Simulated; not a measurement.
## Cost against accuracy in the optics of CuI (Marshite)

Aim: to see which settings the spectrum of CuI (Marshite) depends on, and what each costs. The cell comes from an older database entry, whose edges can differ from later determinations, mostly by under a per cent.

Calculated with an electronic-structure code; DFT, PBE, plane-wave PAW, default files, scalar-relativistic, independent-particle optical response without local fields.

The database entry behind the starting cell differs from later determinations by our own check (about 0.15 % long (mineral sample)), so it need not match the best structure at ambient conditions.

**1. Set-up**

The structure is cubic, space group F-43m (No. 216). The conventional cell has a = 6.063 Å, b = 6.063 Å, c = 6.063 Å, α = 90.00°, β = 90.00°, γ = 90.00°. Nearest to I lie 4 Cu at 2.63 Å. Nearest to Cu lie 4 I at 2.63 Å. Farther neighbours and most contacts between anions are not listed.

**2. Spectrum**

The spectrum is a sum over vertical transitions between filled and empty bands at the fixed density, so many empty bands are needed.

The input, input.yaml:

```yaml
crystal:
  lattice:
    - [0.0, 3.0315, 3.0315]
    - [3.0315, 0.0, 3.0315]
    - [3.0315, 3.0315, 0.0]
  atoms:
    - { symbol: I, position: [0.0, 0.0, 0.0] }
    - { symbol: Cu, position: [0.75, 0.75, 0.75] }
kpoints:
  mp_grid: { grid: [7, 7, 7] }
scf:
  occupations: { method: fixed }
hamiltonian:
  xc: pbe
  pseudopotentials: { kind: paw }
output:
  optics:
    e_range: [0, 14]
    de: 0.05
    sigma: 0.1
    nscf_kmesh: { grid: [6, 6, 6] }
    bands: { spectra_wanted_up_to: 14 }
```

The run is started by

```bash
> dft run input.yaml --threads 4 --pin off --max-ram 8192MiB --backend cpu --events-out ev --progress --plain --runs-dir out
```

Numbers of over 12 decimals in the logs are rounded to 6 here.

Output:

```text
[...]
Crystal: 2 atoms, lattice volume = 55.719 Å³
Basis set: ecut = 420 eV, 1067 PW (Γ)
Bands: 22, of which v1, the nominal top of the filled ones, is band 18 counted from 1 (17 counted from 0)
[...]
Space group: F-43m (ITA 216), of the structure as read, at distance tolerance 3.8e-5 Å
k-points: 20 of 343 (time reversal used)
[...]
preconditioner: auto → none  [insulator: Δε(μ)=1.133 eV  Ē_g=8.967 eV  n_scr=14 (ndim 8)  ℏωp=21.1 eV  f_vac=0.179  ε∞_Penn≈6.5]
[...]
SCF 1 converged in 9 iterations: F = -14138.365338 eV  dr2 = 7.87e-12
[...]
SCF converged after 9 iterations
Free energy (F): -14138.365338 eV
[...]
Fermi energy:    8.156320 eV
[...]
(head of the table of spectra)
# eps_inf(xx yy zz) = 6.796074 6.796074 6.796074
# eps_inf_bands = all
# eps_inf_summed_bands(xx yy zz) = 6.685497 6.685497 6.685497
# eps_inf_completed(xx yy zz) = 6.796074 6.796074 6.796074
# k_sum = mesh_cells
# eps2_relative_error = 0.0031
# eps_inf_relative_error = 0.0037
# f_sum_n_eff(xx yy zz) = 14.258198 14.258198 14.258198 of n_electrons = 36.000000
# f_sum_n_eff_momentum_only(xx yy zz) = 8.708867 8.708867 8.708867
# n_bands = 37
# n_bands_set_by = photon_energy
# valid_up_to_ev = 22.179644
# evaluated_top_ev = 137.150000
# all_electron_strengths = true
# band_completion = completed
# lanczos_steps = 9
# wanted_up_to_ev = 14.000000
# change_inside_cells = 0.0003 (estimated)
```

Wall time 7.4 s (4 threads of Intel Xeon at 2.70GHz, shared host); peak memory 0.64 GiB; 23 s of CPU time.

Numbers from this step:

| Property | Result |
| --- | --- |
| electronic dielectric constant ε∞, mean over x, y and z (by symmetry where fewer were run) | 6.796 |
| absorption onset, first axis (α over 10⁴ cm⁻¹, or the direct gap if that lies higher) | 1.196 eV |
| main peak of Im epsilon, first axis | 6.896 eV |
| photocurrent from vertical transitions in a film 500 nm thick on a perfect mirror (two passes), AM1.5G, no front reflection, all carriers collected | 39.37 mA/cm² |
| least direct gap on the mesh | 1.121 eV |
| bands summed | 37 |
| spectra valid up to | 22.18 eV |
| program's estimate of the k-sum error in Im epsilon | 0.31 % |
| electrons in the f-sum | 14.26 |

The Im ε, any direction has structure finer than the step of the table below, so its rows give means over 0.5 eV, whole bins alone (the curve runs from 0 to 14 eV). Peaks (eV: height): 4.35: 11.7, 6.00: 10.6, 6.90: 13.4.

Im ε, any direction against photon energy; means over each step:

photon energy (eV), Im ε, any direction and a bar:
```
      0.5        0.0 
      1.0        0.1 
      1.5        0.9 ##
      2.0        1.2 ###
      2.5        1.9 #####
      3.0        4.2 ############
      3.5        3.4 #########
      4.0        4.6 #############
      4.5        8.8 ########################
      5.0        5.1 ##############
      5.5        5.2 ##############
      6.0        9.4 ##########################
      6.5        8.1 ######################
      7.0       10.9 ##############################
      7.5        5.2 ##############
      8.0        3.3 #########
      8.5        3.8 ###########
      9.0        4.1 ###########
      9.5        3.7 ##########
     10.0        2.3 ######
     10.5        1.6 ####
     11.0        1.3 ####
     11.5        1.2 ###
     12.0        1.2 ###
     12.5        1.1 ###
     13.0        1.0 ###
     13.5        0.9 ##
```

**3. Scissors of 0.4 eV**

The gap is opened by hand; the transitions move up and the static response falls.

input.yaml: that of step 2 with these lines changed.

```diff
@@ -20,2 +20,3 @@
     sigma: 0.1
+    scissors: 0.4
     nscf_kmesh: { grid: [6, 6, 6] }
```

Output:

```text
[...]
Crystal: 2 atoms, lattice volume = 55.719 Å³
Basis set: ecut = 420 eV, 1067 PW (Γ)
Bands: 22, of which v1, the nominal top of the filled ones, is band 18 counted from 1 (17 counted from 0)
[...]
k-points: 20 of 343 (time reversal used)
[...]
SCF 1 converged in 9 iterations: F = -14138.365338 eV  dr2 = 7.87e-12
[...]
SCF converged after 9 iterations
Free energy (F): -14138.365338 eV
[...]
Fermi energy:    8.156320 eV
[...]
(head of the table of spectra)
# eps_inf(xx yy zz) = 6.337682 6.337682 6.337682
# eps_inf_bands = all
# eps_inf_summed_bands(xx yy zz) = 6.223151 6.223151 6.223151
# eps_inf_completed(xx yy zz) = 6.337682 6.337682 6.337682
# k_sum = mesh_cells
# eps2_relative_error = 0.0031
# eps_inf_relative_error = 0.0038
# f_sum_n_eff(xx yy zz) = 13.743037 13.743037 13.743037 of n_electrons = 36.000000
# f_sum_n_eff_momentum_only(xx yy zz) = 8.618145 8.618145 8.618145
# n_bands = 36
# n_bands_set_by = photon_energy
# valid_up_to_ev = 21.824636
# evaluated_top_ev = 137.000000
# all_electron_strengths = true
# band_completion = completed
# lanczos_steps = 9
# wanted_up_to_ev = 14.000000
# change_inside_cells = 0.0004 (estimated)
```

It took 7.5 s on 4 threads; peak memory 0.63 GiB.

Numbers from this step:

| Item | Value |
| --- | --- |
| electronic dielectric constant ε∞, mean over x, y and z (by symmetry where fewer were run) | 6.338 |
| absorption onset, first axis (α over 10⁴ cm⁻¹, or the direct gap if that lies higher) | 1.561 eV |
| main peak of Im epsilon, first axis | 7.296 eV |
| photocurrent from vertical transitions in a film 500 nm thick on a perfect mirror (two passes), AM1.5G, no front reflection, all carriers collected | 26.18 mA/cm² |
| least direct gap on the mesh | 1.521 eV |
| bands summed | 36 |
| spectra valid up to | 21.82 eV |
| electrons in the f-sum | 13.74 |

The Im ε has structure finer than the step of the table below, so its rows give means over 0.5 eV, whole bins alone (the curve runs from 0 to 14 eV). Peaks (eV: height): base run 4.35: 11.7, 6.00: 10.6, 6.90: 13.4; scissors of 0.4 eV 4.75: 11.7, 6.40: 10.6, 7.30: 13.4.

The runs together. Table of Im ε by photon energy; means over each step:

| photon energy (eV) | base run | scissors of 0.4 eV |
| --- | --- | --- |
| 0.5 | 0 | 0 |
| 1.0 | 0.131 | 0 |
| 1.5 | 0.885 | 0.272 |
| 2.0 | 1.19 | 0.958 |
| 2.5 | 1.95 | 1.26 |
| 3.0 | 4.19 | 2.41 |
| 3.5 | 3.36 | 4.17 |
| 4.0 | 4.57 | 3.26 |
| 4.5 | 8.79 | 6.12 |
| 5.0 | 5.08 | 7.77 |
| 5.5 | 5.20 | 4.78 |
| 6.0 | 9.39 | 6.09 |
| 6.5 | 8.14 | 9.11 |
| 7.0 | 10.9 | 9.08 |
| 7.5 | 5.18 | 9.75 |
| 8.0 | 3.27 | 4.62 |
| 8.5 | 3.82 | 3.23 |
| 9.0 | 4.12 | 3.95 |
| 9.5 | 3.73 | 4.09 |
| 10.0 | 2.33 | 3.50 |
| 10.5 | 1.56 | 2.12 |
| 11.0 | 1.31 | 1.47 |
| 11.5 | 1.17 | 1.28 |
| 12.0 | 1.20 | 1.16 |
| 12.5 | 1.12 | 1.19 |
| 13.0 | 1.03 | 1.13 |
| 13.5 | 0.887 | 0.977 |

ε∞ goes from 6.80 to 6.34, the least direct gap goes from 1.12 to 1.52 eV, the onset goes from 1.20 to 1.56 eV and the main peak goes from 6.90 to 7.30 eV, at about the same cost.

**4. Scissors of 0.8 eV**

input.yaml: that of step 3 with these lines changed.

```diff
@@ -20,3 +20,3 @@
     sigma: 0.1
-    scissors: 0.4
+    scissors: 0.8
     nscf_kmesh: { grid: [6, 6, 6] }
```

Output:

```text
[...]
Crystal: 2 atoms, lattice volume = 55.719 Å³
Basis set: ecut = 420 eV, 1067 PW (Γ)
Bands: 22, of which v1, the nominal top of the filled ones, is band 18 counted from 1 (17 counted from 0)
[...]
k-points: 20 of 343 (time reversal used)
[...]
SCF 1 converged in 9 iterations: F = -14138.365338 eV  dr2 = 7.87e-12
[...]
SCF converged after 9 iterations
Free energy (F): -14138.365338 eV
[...]
Fermi energy:    8.156320 eV
[...]
(head of the table of spectra)
# eps_inf(xx yy zz) = 5.962691 5.962691 5.962691
# eps_inf_bands = all
# eps_inf_summed_bands(xx yy zz) = 5.844447 5.844447 5.844447
# eps_inf_completed(xx yy zz) = 5.962691 5.962691 5.962691
# k_sum = mesh_cells
# eps2_relative_error = 0.0031
# eps_inf_relative_error = 0.0038
# f_sum_n_eff(xx yy zz) = 13.293742 13.293742 13.293742 of n_electrons = 36.000000
# f_sum_n_eff_momentum_only(xx yy zz) = 8.519174 8.519174 8.519174
# n_bands = 35
# n_bands_set_by = photon_energy
# valid_up_to_ev = 21.059062
# evaluated_top_ev = 136.050000
# all_electron_strengths = true
# band_completion = completed
# lanczos_steps = 9
# wanted_up_to_ev = 14.000000
# change_inside_cells = 0.0003 (estimated)
```

The job ended after 6.9 s (4 threads; peak memory 0.63 GiB).

Numbers from this step:

* electronic dielectric constant ε∞, mean over x, y and z (by symmetry where fewer were run): 5.963
* absorption onset, first axis (α over 10⁴ cm⁻¹, or the direct gap if that lies higher): 1.939 eV
* main peak of Im epsilon, first axis: 7.696 eV
* photocurrent from vertical transitions in a film 500 nm thick on a perfect mirror (two passes), AM1.5G, no front reflection, all carriers collected: 15.50 mA/cm²
* least direct gap on the mesh: 1.921 eV
* bands summed: 35
* spectra valid up to: 21.06 eV
* electrons in the f-sum: 13.29

The Im ε has structure finer than the step of the table below, so its rows give means over 0.5 eV, whole bins alone (the curve runs from 0 to 14 eV). Peaks (eV: height): base run 4.35: 11.7, 6.00: 10.6, 6.90: 13.4; scissors of 0.8 eV 5.15: 11.7, 6.80: 10.6, 7.70: 13.4.

The runs together. Im ε against photon energy; means over each step:

| photon energy (eV) | base run | scissors of 0.8 eV |
| --- | --- | --- |
| 0.5 | 0 | 0 |
| 1.0 | 0.131 | 0 |
| 1.5 | 0.885 | 1.1e-4 |
| 2.0 | 1.19 | 0.438 |
| 2.5 | 1.95 | 1.01 |
| 3.0 | 4.19 | 1.36 |
| 3.5 | 3.36 | 3.01 |
| 4.0 | 4.57 | 3.95 |
| 4.5 | 8.79 | 3.23 |
| 5.0 | 5.08 | 7.62 |
| 5.5 | 5.20 | 6.68 |
| 6.0 | 9.39 | 4.56 |
| 6.5 | 8.14 | 7.19 |
| 7.0 | 10.9 | 8.56 |
| 7.5 | 5.18 | 10.3 |
| 8.0 | 3.27 | 8.26 |
| 8.5 | 3.82 | 4.16 |
| 9.0 | 4.12 | 3.35 |
| 9.5 | 3.73 | 4.02 |
| 10.0 | 2.33 | 4.05 |
| 10.5 | 1.56 | 3.20 |
| 11.0 | 1.31 | 1.94 |
| 11.5 | 1.17 | 1.40 |
| 12.0 | 1.20 | 1.25 |
| 12.5 | 1.12 | 1.18 |
| 13.0 | 1.03 | 1.16 |
| 13.5 | 0.887 | 1.14 |

ε∞ goes from 6.80 to 5.96, the least direct gap goes from 1.12 to 1.92 eV, the onset goes from 1.20 to 1.94 eV and the main peak goes from 6.90 to 7.70 eV, at about the same cost.

**5. Scissors of 1.2 eV**

input.yaml: that of step 4 with these lines changed.

```diff
@@ -20,3 +20,3 @@
     sigma: 0.1
-    scissors: 0.8
+    scissors: 1.2
     nscf_kmesh: { grid: [6, 6, 6] }
```

Output:

```text
[...]
Crystal: 2 atoms, lattice volume = 55.719 Å³
Basis set: ecut = 420 eV, 1067 PW (Γ)
Bands: 22, of which v1, the nominal top of the filled ones, is band 18 counted from 1 (17 counted from 0)
[...]
k-points: 20 of 343 (time reversal used)
[...]
SCF 1 converged in 9 iterations: F = -14138.365338 eV  dr2 = 7.87e-12
[...]
SCF converged after 9 iterations
Free energy (F): -14138.365338 eV
[...]
Fermi energy:    8.156320 eV
[...]
(head of the table of spectra)
# eps_inf(xx yy zz) = 5.647397 5.647397 5.647397
# eps_inf_bands = all
# eps_inf_summed_bands(xx yy zz) = 5.530135 5.530135 5.530135
# eps_inf_completed(xx yy zz) = 5.647397 5.647397 5.647397
# k_sum = mesh_cells
# eps2_relative_error = 0.0031
# eps_inf_relative_error = 0.0038
# f_sum_n_eff(xx yy zz) = 13.293742 13.293742 13.293742 of n_electrons = 36.000000
# f_sum_n_eff_momentum_only(xx yy zz) = 8.519174 8.519174 8.519174
# n_bands = 35
# n_bands_set_by = photon_energy
# valid_up_to_ev = 21.459062
# evaluated_top_ev = 136.450000
# all_electron_strengths = true
# band_completion = completed
# lanczos_steps = 9
# wanted_up_to_ev = 14.000000
# change_inside_cells = 0.0003 (estimated)
```

Run time: 7.5 s. Hardware: 4 threads; peak memory 0.63 GiB.

Read-outs, printed or worked out from the files:

```
electronic dielectric constant ε∞, mean over x, y and z (by symmetry where fewer were run)                                                          : 5.647
absorption onset, first axis (α over 10⁴ cm⁻¹, or the direct gap if that lies higher)                                                               : 2.324 eV
main peak of Im epsilon, first axis                                                                                                                 : 8.096 eV
photocurrent from vertical transitions in a film 500 nm thick on a perfect mirror (two passes), AM1.5G, no front reflection, all carriers collected : 8.229 mA/cm²
least direct gap on the mesh                                                                                                                        : 2.321 eV
spectra valid up to                                                                                                                                 : 21.46 eV
```

The Im ε has structure finer than the step of the table below, so its rows give means over 0.5 eV, whole bins alone (the curve runs from 0 to 14 eV). Peaks (eV: height): base run 4.35: 11.7, 6.00: 10.6, 6.90: 13.4; scissors of 1.2 eV 5.55: 11.7, 7.20: 10.6, 8.10: 13.4.

The runs together. The Im ε by photon energy; means over each step:

| photon energy (eV) | base run | scissors of 1.2 eV |
| --- | --- | --- |
| 0.5 | 0 | 0 |
| 1.0 | 0.131 | 0 |
| 1.5 | 0.885 | 0 |
| 2.0 | 1.19 | 0.00408 |
| 2.5 | 1.95 | 0.616 |
| 3.0 | 4.19 | 1.07 |
| 3.5 | 3.36 | 1.48 |
| 4.0 | 4.57 | 3.55 |
| 4.5 | 8.79 | 3.71 |
| 5.0 | 5.08 | 3.30 |
| 5.5 | 5.20 | 8.63 |
| 6.0 | 9.39 | 5.96 |
| 6.5 | 8.14 | 4.45 |
| 7.0 | 10.9 | 8.39 |
| 7.5 | 5.18 | 7.97 |
| 8.0 | 3.27 | 11.2 |
| 8.5 | 3.82 | 6.92 |
| 9.0 | 4.12 | 3.77 |
| 9.5 | 3.73 | 3.53 |
| 10.0 | 2.33 | 4.04 |
| 10.5 | 1.56 | 4.00 |
| 11.0 | 1.31 | 2.87 |
| 11.5 | 1.17 | 1.80 |
| 12.0 | 1.20 | 1.36 |
| 12.5 | 1.12 | 1.21 |
| 13.0 | 1.03 | 1.20 |
| 13.5 | 0.887 | 1.13 |

ε∞ goes from 6.80 to 5.65, the least direct gap goes from 1.12 to 2.32 eV, the onset goes from 1.20 to 2.32 eV and the main peak goes from 6.90 to 8.10 eV, at about the same cost.

**6. Scissors of 1.6 eV**

input.yaml: that of step 5 with these lines changed.

```diff
@@ -20,3 +20,3 @@
     sigma: 0.1
-    scissors: 1.2
+    scissors: 1.6
     nscf_kmesh: { grid: [6, 6, 6] }
```

Output:

```text
[...]
Crystal: 2 atoms, lattice volume = 55.719 Å³
Basis set: ecut = 420 eV, 1067 PW (Γ)
Bands: 22, of which v1, the nominal top of the filled ones, is band 18 counted from 1 (17 counted from 0)
[...]
k-points: 20 of 343 (time reversal used)
[...]
SCF 1 converged in 9 iterations: F = -14138.365338 eV  dr2 = 7.87e-12
[...]
SCF converged after 9 iterations
Free energy (F): -14138.365338 eV
[...]
Fermi energy:    8.156320 eV
[...]
(head of the table of spectra)
# eps_inf(xx yy zz) = 5.376639 5.376639 5.376639
# eps_inf_bands = all
# eps_inf_summed_bands(xx yy zz) = 5.254406 5.254406 5.254406
# eps_inf_completed(xx yy zz) = 5.376639 5.376639 5.376639
# k_sum = mesh_cells
# eps2_relative_error = 0.0031
# eps_inf_relative_error = 0.0038
# f_sum_n_eff(xx yy zz) = 12.848757 12.848757 12.848757 of n_electrons = 36.000000
# f_sum_n_eff_momentum_only(xx yy zz) = 8.408391 8.408391 8.408391
# n_bands = 34
# n_bands_set_by = photon_energy
# valid_up_to_ev = 21.545028
# evaluated_top_ev = 136.850000
# all_electron_strengths = true
# band_completion = completed
# lanczos_steps = 9
# wanted_up_to_ev = 14.000000
# change_inside_cells = 0.0003 (estimated)
```

The job ended after 8.4 s (4 threads; peak memory 0.63 GiB).

This step gave:

| Quantity | Value |
| --- | --- |
| electronic dielectric constant ε∞, mean over x, y and z (by symmetry where fewer were run) | 5.377 |
| absorption onset, first axis (α over 10⁴ cm⁻¹, or the direct gap if that lies higher) | 2.721 eV |
| main peak of Im epsilon, first axis | 8.496 eV |
| photocurrent from vertical transitions in a film 500 nm thick on a perfect mirror (two passes), AM1.5G, no front reflection, all carriers collected | 3.632 mA/cm² |
| least direct gap on the mesh | 2.721 eV |
| bands summed | 34 |
| spectra valid up to | 21.55 eV |
| electrons in the f-sum | 12.85 |

[end of part 1 of 2]

[Logs are printed without paths, hosts, clocks, repeated set-up lines and the standing remarks that a program may print on its own settings, such as how far it seeks lower states.]

[Hosts, paths, dates, database ids (printed as entryN), source tags and the programs' standing remarks are cut or masked in the printed files.]
